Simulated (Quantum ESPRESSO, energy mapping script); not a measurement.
**Mn3Si: energy mapping under PBE, QE, SSSP**

Aim: the exchange couplings of Mn3Si from the energies of a few collinear orders, and the ordering temperature that they give.

Calculated with Quantum ESPRESSO 7.5; PBE; plane waves, collinear spin, no spin–orbit coupling.

### Step 1. Set-up

Symmetry: Fm-3m, No. 225, cubic system. Conventional cell: a = 5.722 Å, b = 5.722 Å, c = 5.722 Å, α = 90.00°, β = 90.00°, γ = 90.00°. Nearest to Mn lie 8 Mn at 2.48 Å and 6 Si at 2.86 Å. Nearest to Mn lie 4 Si at 2.48 Å and 4 Mn at 2.48 Å. Si has 14 Mn at 2.48 to 2.86 Å nearest. Farther neighbours are not listed.

A plain semilocal functional is the cheapest rung. It tends to spread open shells too far. These runs use Quantum ESPRESSO.

### Step 2. Parallel start in cell A (4 atoms)

Each cell gets its own parallel run on the same mesh, so that most of the mesh error cancels in the differences.

The potential files are SSSP's for PBE; pw.x takes the functional from them.

pw.in reads:

```
&control
  calculation = 'scf'
  prefix = 'pw'
  outdir = './tmp/'
  pseudo_dir = './pseudo/'
  verbosity = 'low'
/
&system
  ibrav = 0
  nat = 4
  ntyp = 2
  ecutwfc = 55
  ecutrho = 440
  nbnd = 45
  occupations = 'smearing'
  smearing = 'fd'
  degauss = 0.00734986
  nspin = 2
  starting_magnetization(1) = 0.2333
/
&electrons
  conv_thr = 1.0e-08
  electron_maxstep = 120
  mixing_beta = 0.3
  mixing_mode = 'plain'
/
ATOMIC_SPECIES
  Mn 54.9380 Mn.upf
  Si 28.0850 Si.upf
CELL_PARAMETERS angstrom
  0.00000000 2.86100000 2.86100000
  2.86100000 0.00000000 2.86100000
  2.86100000 2.86100000 0.00000000
ATOMIC_POSITIONS crystal
  Mn 0.50000000 0.50000000 0.50000000
  Mn 0.25000000 0.25000000 0.25000000
  Mn 0.75000000 0.75000000 0.75000000
  Si 0.00000000 0.00000000 0.00000000
K_POINTS automatic
  11 11 11 0 0 0
```

The run is started by

```sh
$ OMP_NUM_THREADS=1 mpirun -n 4 pw.x -nk 4 -in pw.in > pw.out
```

Log:

```text
Program PWSCF v.7.5 starts
[...]
unit-cell volume          =     316.0677 (a.u.)^3
     number of atoms/cell      =            4
[...]
number of electrons       =        49.00
     number of Kohn-Sham states=           45
     kinetic-energy cutoff     =      55.0000  Ry
     charge density cutoff     =     440.0000  Ry
     scf convergence threshold =      1.0E-08
[...]
Exchange-correlation= PBE
[...]
atomic species   magnetization
[...]
48 Sym. Ops., with inversion, found
[...]
number of k points=    56  Fermi-Dirac smearing, width (Ry)=  0.0073
[...]
iteration #  1     ecut=    55.00 Ry     beta= 0.30
[...]
total energy              =    -643.86336725 Ry
     estimated scf accuracy    <       5.02135807 Ry
     total magnetization       =     4.60 Bohr mag/cell
     absolute magnetization    =     4.81 Bohr mag/cell
     iteration #  2     ecut=    55.00 Ry     beta= 0.30
[...]
total energy              =    -644.70231965 Ry
     estimated scf accuracy    <       1.56464301 Ry
     total magnetization       =     6.71 Bohr mag/cell
     absolute magnetization    =     7.05 Bohr mag/cell
     iteration #  3     ecut=    55.00 Ry     beta= 0.30
[...]
total energy              =    -644.81921460 Ry
     estimated scf accuracy    <       4.57865302 Ry
     total magnetization       =     6.63 Bohr mag/cell
     absolute magnetization    =     6.75 Bohr mag/cell
[...]
total energy              =    -645.12313782 Ry
     estimated scf accuracy    <       0.00236209 Ry
     total magnetization       =     2.46 Bohr mag/cell
     absolute magnetization    =     2.56 Bohr mag/cell
     iteration # 21     ecut=    55.00 Ry     beta= 0.30
[...]
total energy              =    -645.11346716 Ry
     estimated scf accuracy    <       0.00311741 Ry
     total magnetization       =     2.77 Bohr mag/cell
     absolute magnetization    =     2.88 Bohr mag/cell
     iteration # 22     ecut=    55.00 Ry     beta= 0.30
```

It took 96 s on 4 MPI ranks of Arm Neoverse V2, shared host; peak memory 0.64 GiB.

The run was stopped unfinished when the time set aside for it ran out, so what it printed is not taken as a result.

### Step 3. Run 2 (parallel; cell B, 8 atoms)

A new cell needs its own zero of energy.

pw.in reads:

```
&control
  calculation = 'scf'
  prefix = 'pw'
  outdir = './tmp/'
  pseudo_dir = './pseudo/'
  verbosity = 'low'
/
&system
  ibrav = 0
  nat = 8
  ntyp = 2
  ecutwfc = 55
  ecutrho = 440
  nbnd = 85
  occupations = 'smearing'
  smearing = 'fd'
  degauss = 0.00734986
  nspin = 2
  starting_magnetization(1) = 0.2333
/
&electrons
  conv_thr = 2.0e-08
  electron_maxstep = 120
  mixing_beta = 0.3
  mixing_mode = 'plain'
/
ATOMIC_SPECIES
  Mn 54.9380 Mn.upf
  Si 28.0850 Si.upf
CELL_PARAMETERS angstrom
  0.00000000 -2.86100000 -2.86100000
  -2.86100000 0.00000000 -2.86100000
  2.86100000 2.86100000 -5.72200000
ATOMIC_POSITIONS crystal
  Mn 0.75000000 0.75000000 0.75000000
  Mn 0.25000000 0.25000000 0.25000000
  Mn 0.12500000 0.12500000 0.62500000
  Mn 0.62500000 0.62500000 0.12500000
  Mn 0.37500000 0.37500000 0.87500000
  Mn 0.87500000 0.87500000 0.37500000
  Si 0.50000000 0.50000000 0.50000000
  Si 0.00000000 0.00000000 0.00000000
K_POINTS automatic
  11 11 11 0 0 0
```

Log:

```text
Program PWSCF v.7.5 starts
[...]
unit-cell volume          =     632.1355 (a.u.)^3
     number of atoms/cell      =            8
[...]
number of electrons       =        98.00
     number of Kohn-Sham states=           85
     kinetic-energy cutoff     =      55.0000  Ry
     charge density cutoff     =     440.0000  Ry
     scf convergence threshold =      2.0E-08
[...]
Exchange-correlation= PBE
[...]
atomic species   magnetization
[...]
12 Sym. Ops., with inversion, found
[...]
number of k points=   146  Fermi-Dirac smearing, width (Ry)=  0.0073
[...]
iteration #  1     ecut=    55.00 Ry     beta= 0.30
[...]
total energy              =   -1287.75063503 Ry
     estimated scf accuracy    <       9.97737459 Ry
     total magnetization       =     9.21 Bohr mag/cell
     absolute magnetization    =     9.63 Bohr mag/cell
     iteration #  2     ecut=    55.00 Ry     beta= 0.30
```

It took 96 s on 4 MPI ranks; peak memory 2.2 GiB.

The run was stopped unfinished when the time set aside for it ran out, so what it printed is not taken as a result.

### Step 4. The fit

Each energy difference is a sum of couplings weighted by the pairs that the order reverses. A few near shells are fitted to the differences by least squares. Energies are those extrapolated to zero occupation width, not the free energies F.

No pair of orders in one cell converged with its signs kept, so no coupling can be fitted.

### Step 5. Results

- couplings: not obtained

**Reading.** The runs did not converge or finish, so there are no energies to compare.

[Logs and program files are shortened in this print: banners, set-up blocks, solver, clock and traceback lines can be left out without a mark of their own.]

[Logs are printed without paths, hosts, clocks, repeated set-up lines and the standing remarks that a program may print on its own settings, such as how far it seeks lower states.]

[Hosts, paths, dates, database ids (printed as entryN), source tags and the programs' standing remarks are cut or masked in the printed files.]

[Where a cell is said to come from a database of computed structures, the database is the Materials Project.]
